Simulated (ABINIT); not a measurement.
Two runs on F (C2/m).

It takes space group C2/m (No. 12, monoclinic). The conventional cell has a = 5.301 Å, b = 3.035 Å, c = 7.047 Å, α = 90.00°, β = 107.37°, γ = 90.00°. Nearest to F lie 1 F at 1.41 Å. Nearest to F lie 1 F at 1.41 Å.

```xyz
4
Lattice="2.6505 -1.5173 0.0000 2.6505 1.5173 0.0000 -2.1034 0.0000 6.7261" Properties=species:S:1:pos:R:3 pbc="T T T"
F     1.8312    0.0000    2.6962
F     0.2451    0.0000    0.6632
F     1.3664    0.0000    4.0299
F     2.9525    0.0000    6.0629
```

The cell and positions are those that the Materials Project relaxed with its own functionals (PBE, PBE+U or r2SCAN), kept fixed.

The first (ABINIT, G0W0 on LDA, norm-conserving files, 4×4×2 mesh, 49 bands, screening to 106.1 eV, Godby-Needs plasmon pole) moved the gap on the mesh from 2.16 eV to 7.99 eV.

Q: What gap does the second give (ABINIT, evGW on LDA, norm-conserving files, 4×4×2 mesh, 49 bands, screening to 106.1 eV, Godby-Needs plasmon pole, carried to self-consistency)?

11.08 eV, that is +3.09 eV from the first. Updating W too weakens the screening and widens the gap further.

The 4×4×2 mesh is coarse for this cell, which bears on the long-range parts of exchange and screening.

In the updated screening the q = 0 part is built from Kohn-Sham bands under a rigid shift, the other q from the quasiparticle levels.

Measured cost of this study's runs, whether or not they are used above (ABINIT, LDA, F, 4 atoms, cutoff 36 Ha), all on 8 MPI ranks of Arm Neoverse V1, shared host:

| run | k-mesh | bands | screening cutoff | frequencies | runs | wall time |
| --- | --- | --- | --- | --- | --- | --- |
| SCF | 8×8×4 | – | – | – | 1 | 23 s |
| states at fixed density | 4×4×2 | 53 | – | – | 1 | 7 s |
| screening | 4×4×2 | 49 | 3.9 Ha | plasmon pole | 1 | 10 s |
| G0W0 self-energy | 4×4×2 | 49 | 3.9 Ha | plasmon pole | 1 | 2.7 s |
| screening, one cycle | 4×4×2 | 49 | 3.9 Ha | plasmon pole | 8 | 3.6 to 8.4 s each |
| evGW self-energy, one cycle | 4×4×2 | 49 | 3.9 Ha | plasmon pole | 4 | 46 to 47 s each |

Each time is that of one step. Some steps read the files of earlier runs, which need not all be listed here.

[Paths, hosts, dates, memory and timing lines, banners, echoed tables and standing remarks are left out of the program output.]

[Logs are printed without paths, hosts, clocks, repeated set-up lines and the standing remarks that a program may print on its own settings, such as how far it seeks lower states.]

[Runs of the session that timed out or met a known fault of the program may be left out.]

[Hosts, paths, dates, database ids (printed as entryN), source tags and the programs' standing remarks are cut or masked in the printed files.]

[G0W0 gaps are taken among the corrected bands and points alone; a level outside them can change the order at an edge.]

[Where the unnamed code stands beside ABINIT at settings called matched, ABINIT's density can come from a denser mesh and the files from another edition; pairs whose starting gaps differed by over 0.03 eV were left out, so agreement reads better than it is.]
